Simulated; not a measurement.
# Bands by layer and vacuum level of bilayer T-CdCl2, part 3 of 3

How far below the vacuum do the levels of bilayer T-CdCl2 lie, and where along the normal do they sit?

DFT, PBEsol, plane-wave PAW, default files, scalar-relativistic (the session's first sound run).

So far, gap on the k-mesh (eV): step 2 (relaxing the atoms) 3.79.

### Step 3. Bands by layer (continued)

Shapes are the site's partial DOS without matrix elements, which overweights lines from ligand s bands. Emission peaks, by row:

```csv
line,energy (eV),height (%)
Cl K-beta,-6.28,12.28
Cl K-beta,-1.38,87.74
Cl K-beta,-0.38,100
"Cl K-beta, E along x",-6.33,13.19
"Cl K-beta, E along x",-1.43,90.47
"Cl K-beta, E along x",-0.33,90.68
"Cl K-beta, E along y",-6.33,13.19
"Cl K-beta, E along y",-1.43,90.47
"Cl K-beta, E along y",-0.33,90.68
"Cl K-beta, E along z",-6.18,10.92
"Cl K-beta, E along z",-2.93,49.57
"Cl K-beta, E along z",-0.38,118.7
"Cl L2,3",-13.18,100
```

Broadened DOS, unweighted empty DOS against E, zero at the valence-band maximum; read off at these points:

```csv
E (eV),"broadened DOS, unweighted empty DOS (states/eV/cell)"
-0.95,0
-0.65,0
-0.35,0
-0.05,0
0.05,0
0.25,0
0.55,0
0.85,0
1.15,0
1.55,0
1.85,0
2.15,0
2.45,0
2.75,0
3.05,1.5e-4
3.35,0.00574
3.65,0.0585
3.95,0.190
4.25,0.425
4.55,1.30
4.85,3.34
5.15,4.78
5.45,2.72
5.85,0.259
6.15,0.253
6.45,0.672
6.75,1.68
7.05,2.55
7.35,3.12
7.65,3.48
7.95,3.68
```

The spectra weight each projected shell by its atomic cross section (Dirac–Hartree–Slater) and angular factor, for unpolarised light with the analyser at 90° from the beam. Broadening, on top of any smearing of the DOS itself: a Gaussian of 0.3 eV and a Lorentzian of 0.05 eV plus 0 times the binding energy (full widths), Fermi edge at 300 K. Each atom is damped by exp[−depth/(λ cos θ)], θ = 75° from the normal, λ from the universal curve. Curves are cut 10 eV under the photon energy, above any shell that the free atom's threshold puts out of reach, or at the lower edge of the window: 11.2 eV at 21.2 eV, 15.7 eV at 40.8 eV, 15.7 eV at 1486.7 eV, 15.7 eV at 8047.8 eV and 15.7 eV at 9251.7 eV. A star in tables and legends marks shells that hold the states left over by the projection (0.7 % of the filled ones), a stand-in for orbitals that the files don't project on. Dipole terms alone, which is rough above 3 keV; no background, satellites or final-state effects.

Share of each shell in the spectrum's area (%), by photon energy:

```csv
shell,21.2 eV,40.8 eV,1486.7 eV,8047.8 eV,9251.7 eV
Cl 3s,0.0,4.8,15.9,42.9,46.0
Cl 3p,84.4,5.6,12.0,6.1,5.7
Cd 5s,0.0,0.1,0.8,5.1,5.9
Cd 4d,15.5,89.5,71.2,45.7,42.1
```

Regions along c: top from 14.0 to 20.2 Å, middle from 9.7 to 14.0 Å.

States with weight above 0.08 nearest the zero at K of the zone, within the window kept, -6.1 to 5.5 eV (levels that the program groups as degenerate share a row):

```csv
E (eV),"weight, total","weight, top","weight, middle"
-6.00,2.00,0.90,0.20
-3.47,2.00,0.60,0.80
-2.36,1.00,0.23,0.54
-2.30,2.00,0.71,0.59
-2.15,1.00,0.28,0.45
-1.91,2.00,0.61,0.78
-0.50,1.00,0.36,0.28
-0.39,2.00,0.54,0.93
-0.29,1.00,0.32,0.36
5.44,2.00,0.69,0.61
```

States with weight above 0.08 nearest the zero at Γ of the zone, within the window kept, -6.1 to 5.5 eV (levels that the program groups as degenerate share a row):

```csv
E (eV),"weight, total","weight, top","weight, middle"
-3.06,1.00,0.29,0.41
-2.70,1.00,0.37,0.27
-1.15,1.00,0.33,0.34
-0.72,2.00,0.45,1.11
-0.63,2.00,0.56,0.89
-0.48,1.00,0.28,0.43
-0.07,2.00,0.67,0.67
0.00,2.00,0.56,0.89
3.79,1.00,0.32,0.35
4.41,1.00,0.35,0.30
```

States with weight above 0.08 nearest the zero at M of the zone, within the window kept, -6.1 to 5.5 eV (levels that the program groups as degenerate share a row):

```csv
E (eV),"weight, total","weight, top","weight, middle"
-3.01,1.00,0.29,0.41
-2.80,1.00,0.33,0.34
-1.64,1.00,0.25,0.49
-1.58,1.00,0.33,0.34
-1.51,1.00,0.30,0.41
-1.33,1.00,0.27,0.46
-0.46,1.00,0.34,0.31
-0.21,1.00,0.31,0.38
-0.07,1.00,0.30,0.40
-0.05,1.00,0.27,0.46
```

The largest force component on a free atom is 0.055 eV/Å, a little over the usual target of 0.03 eV/Å.

### Step 4. With spin–orbit coupling

This step: DFT, PBEsol, plane-wave PAW, default files, with spin-orbit coupling.

Spin–orbit coupling splits and shifts levels of heavy atoms, so the bands are solved again with spinors.

Input file input.yaml:

```yaml
crystal:
  lattice:
    - [3.7783254248, 0.0, 0.0]
    - [-1.8891627124, 3.2721258016, 0.0]
    - [0.0, 0.0, 23.73]
  atoms:
    - { symbol: Cl, position: [0.0, 0.0, 0.6806902062] }
    - { symbol: Cd, position: [0.3333333333, 0.6666666667, 0.61979454] }
    - { symbol: Cl, position: [0.6666666667, 0.3333333333, 0.5593843076] }
    - { symbol: Cl, position: [0.3333333333, 0.6666666667, 0.4406156924] }
    - { symbol: Cd, position: [0.6666666667, 0.3333333333, 0.38020546] }
    - { symbol: Cl, position: [0.0, 0.0, 0.3193097938] }
kpoints:
  mp_grid: { grid: [12, 12, 1] }
  band_path:
    path:
      - [0.3333333333333, 0.3333333333333, 0.0]
      - [0.0, 0.0, 0.0]
      - [0.5, 0.0, 0.0]
      - [0.3333333333333, 0.3333333333333, 0.0]
    npoints: 20
scf:
  occupations: { method: fermi_dirac, width: 0.02 }
  n_extra_bands: 18
hamiltonian:
  xc: pbesol
  pseudopotentials: { kind: paw_fr }
output:
  forces: true
  write_potential: true
  volumetric_format: []
  fatbands: true
magnetization:
  noncollinear: true
  spin_orbit: true
```

Command:

```sh
dft run input.yaml --threads 4 --pin off --max-ram 12288MiB --backend cpu --events-out ev --progress --plain --runs-dir out
```

Numbers of over 12 decimals in the logs are rounded to 6 here.

Log:

```text
[...]
non-collinear run that drives no moment, with spin-orbit: no starting moment large enough to seed its density (crystal.atoms[].spin), no starting occupations that ask for one, no magnetisation constraint and no magnetic field, so the semilocal B_xc is pinned to zero
Crystal: 6 atoms, lattice volume = 293.378 Å³
Basis set: ecut = 420 eV, 5719 PW (Γ), exchange–correlation on 54×54×320 points (8 copies of the dense FFT grid, shifted against one another)
Bands: 86, of which v1, the nominal top of the filled ones, is band 68 counted from 1 (67 counted from 0)
Symmetry: 12 space group operations + 12 with time reversal
[...]
k-points: 19 of 144
Projection manifold: j_resolved (fully-relativistic pseudo-atomic orbitals)
[...]
SCF iter   1: F=—  HF=-20624.240663 eV  |F-HF|=—  |Δ(HF+E_count)|=         —  Δρ=2.30e-2  dr2=3.47e0  dr2_m=0.00e0 (ungated)  ethr=3.10e-3  |M|=0.00e0 ∫|m|=0.00e0 μB  |m|>n=0.0e0 m-floor=0.0e0 τ_xc=0.0e0  β_m=0.30  ⟨swp⟩=10.7  Hψ=4640  notcnv=0  defer=42
[...]
spin=Noncollinear: Resta preconditioning applied to the charge; magnetization (m_x, m_y, m_z) channels mix plain (no charge-response kernel on spin).
SCF iter   2: F=—  HF=-20623.439057 eV  |F-HF|=—  |Δ(HF+E_count)|=   8.02e-1  Δρ=1.32e-2  dr2=9.17e-1  dr2_m=0.00e0 (ungated)  ethr=3.10e-3  |M|=0.00e0 ∫|m|=0.00e0 μB  |m|>n=0.0e0 m-floor=0.0e0 τ_xc=0.0e0  β_m=0.45  ⟨swp⟩=2.6  Hψ=1207  notcnv=0  defer=246
[...]
SCF iter   9: F=-20623.155175 eV  HF=-20623.155175 eV  |F-HF|=8.62e-10  |Δ(HF+E_count)|=   3.91e-8  Δρ=9.00e-7  dr2=2.59e-9  dr2_m=0.00e0 (ungated)  ethr=1.47e-10  |M|=0.00e0 ∫|m|=0.00e0 μB  |m|>n=0.0e0 m-floor=0.0e0 τ_xc=0.0e0  ⟨swp⟩=10.1  Hψ=4879  notcnv=0
SCF 1 converged in 9 iterations: F = -20623.155175 eV  dr2 = 2.59e-9
[...]
SCF converged after 9 iterations
Magnetization: |M| = 0.0000 μB,  M = (+0.0000, +0.0000, +0.0000) μB
Absolute magnetization: 0.0000 μB (∫|m|)
  site 0: m = (+0.0000, +0.0000, +0.0000) μB, |m| = 0.0000 μB  (R = 1.08 Å)
  site 1: m = (+0.0000, +0.0000, +0.0000) μB, |m| = 0.0000 μB  (R = 1.08 Å)
  site 2: m = (+0.0000, +0.0000, +0.0000) μB, |m| = 0.0000 μB  (R = 1.08 Å)
  site 3: m = (+0.0000, +0.0000, +0.0000) μB, |m| = 0.0000 μB  (R = 1.08 Å)
  site 4: m = (+0.0000, +0.0000, +0.0000) μB, |m| = 0.0000 μB  (R = 1.08 Å)
  site 5: m = (+0.0000, +0.0000, +0.0000) μB, |m| = 0.0000 μB  (R = 1.08 Å)
Free energy (F): -20623.155175 eV
[...]
Internal energy: -20623.155175 eV  (E = F + TS)
E sigma→0 (E₀):  -20623.155175 eV
Fermi energy:    -0.006499 eV
[...]
--- Forces (eV/Å), atoms counted from 1 ---
  atom   1  Cl     0.00000000    -0.00000000     0.03664562
  atom   2  Cd     0.00000000    -0.00000000     0.05472987
  atom   3  Cl    -0.00000000     0.00000000     0.02474863
  atom   4  Cl    -0.00000000    -0.00000000    -0.02474863
  atom   5  Cd     0.00000000     0.00000000    -0.05472987
  atom   6  Cl     0.00000000     0.00000000    -0.03664562
  max |Σ_I F_I| component: 2.31e-17 eV/Å
--- Band table (eV; the first three rows and the last of 19) ---
  k-point 0: bands = [... 64 lower, -1.9505, -1.9505, -1.9057, -1.9057, 1.8575, 1.8575, 2.4796, 2.4796, ... 14 higher]
  k-point 1: bands = [... 64 lower, -2.0152, -2.0152, -1.9358, -1.9358, 2.0928, 2.0928, 2.6311, 2.6311, ... 14 higher]
  k-point 2: bands = [... 64 lower, -2.0547, -2.0547, -1.9553, -1.9553, 2.6169, 2.6169, 2.9484, 2.9484, ... 14 higher]
  k-point 18: bands = [... 64 lower, -2.3113, -2.3113, -2.2160, -2.2160, 3.5067, 3.5067, 3.5073, 3.5073, ... 14 higher]
```

It took 91 s on 4 threads of Intel Xeon Platinum 8488C (Sapphire Rapids), shared host; peak memory 2.3 GiB; 6 min of CPU time.

This step gave:

- free energy: -20623.1552 eV
- Fermi energy: -0.006499 eV
- gap on the k-mesh: 3.763 eV
- gap on the path: 3.763 eV
- least direct gap on the path: 3.763 eV
- valence top on path: 0 eV
- ionisation potential, upper face: 7.840 eV
- upper vacuum level less the lowest empty level (Kohn–Sham affinity): 4.077 eV
- ionisation potential, lower face: 7.840 eV

The electronic bands at the labelled points (eV, zero at the valence-band maximum; v1 is the highest filled band, c1 the lowest empty one):

```csv
point,v4,v3,v2,v1
K,-0.41,-0.41,-0.31,-0.31
halfway,-0.34,-0.34,-0.07,-0.07
Γ,-0.04,-0.04,0.00,0.00
halfway,-0.18,-0.18,-0.06,-0.06
M,-0.11,-0.11,-0.05,-0.05
halfway,-0.27,-0.27,-0.14,-0.14
K,-0.41,-0.41,-0.31,-0.31
```

Side by side:

```csv
quantity,this run,base run,difference
"ionisation potential, upper face (eV)",7.8405,7.8665,-0.0260
upper vacuum level less the lowest empty level (Kohn–Sham affinity) (eV),4.0774,4.0793,-0.00190
gap on the k-mesh (eV),3.7632,3.7872,-0.0240
```

### Step 5. Results

```yaml
ionisation_potential: 7.87 eV
electron_affinity_kohn_sham: 4.08 eV
```

**Reading.** The valence top of bilayer T-CdCl2 lies 7.87 eV below the vacuum and the lowest empty level 4.08 eV without spin–orbit coupling (7.84 and 4.08 eV with it). The gap on the path is direct at Γ. At 21.2 eV the valence spectrum has its highest listed peaks within 10.8 eV at 0.2 eV (Cl 3p), 1.5 eV (Cl 3p), 2.5 eV (Cl 3p), 3.3 eV (Cl 3p) and 6.2 eV (Cd 4d). At 1486.7 eV the valence spectrum has its highest listed peak within 13 eV at 6.1 eV (Cd 4d). The shell named is the one with most of the intensity, cross sections included, not always the one with most states there. In the main run, from 1486.7 eV towards hard X-rays the Cl 3s share grows by 30 points, as its cross section falls more slowly with photon energy than those of the shells it gains on. With spin-orbit coupling on, the ionisation potential moves from 7.87 to 7.84 eV. Semilocal functionals put filled localised shells such as Cd 4d too near the top of the filled states. The affinity uses the Kohn–Sham gap, which is too small, so the true affinity is lower and the true ionisation potential usually higher.

[Logs are printed without paths, hosts, clocks, repeated set-up lines and the standing remarks that a program may print on its own settings, such as how far it seeks lower states.]

[Hosts, paths, dates, database ids (printed as entryN), source tags and the programs' standing remarks are cut or masked in the printed files.]

[Maps of the electrostatic potential energy from the program leave out the sawtooth potential of an applied field or a dipole correction, so their vacuum need not be flat; work functions include it.]
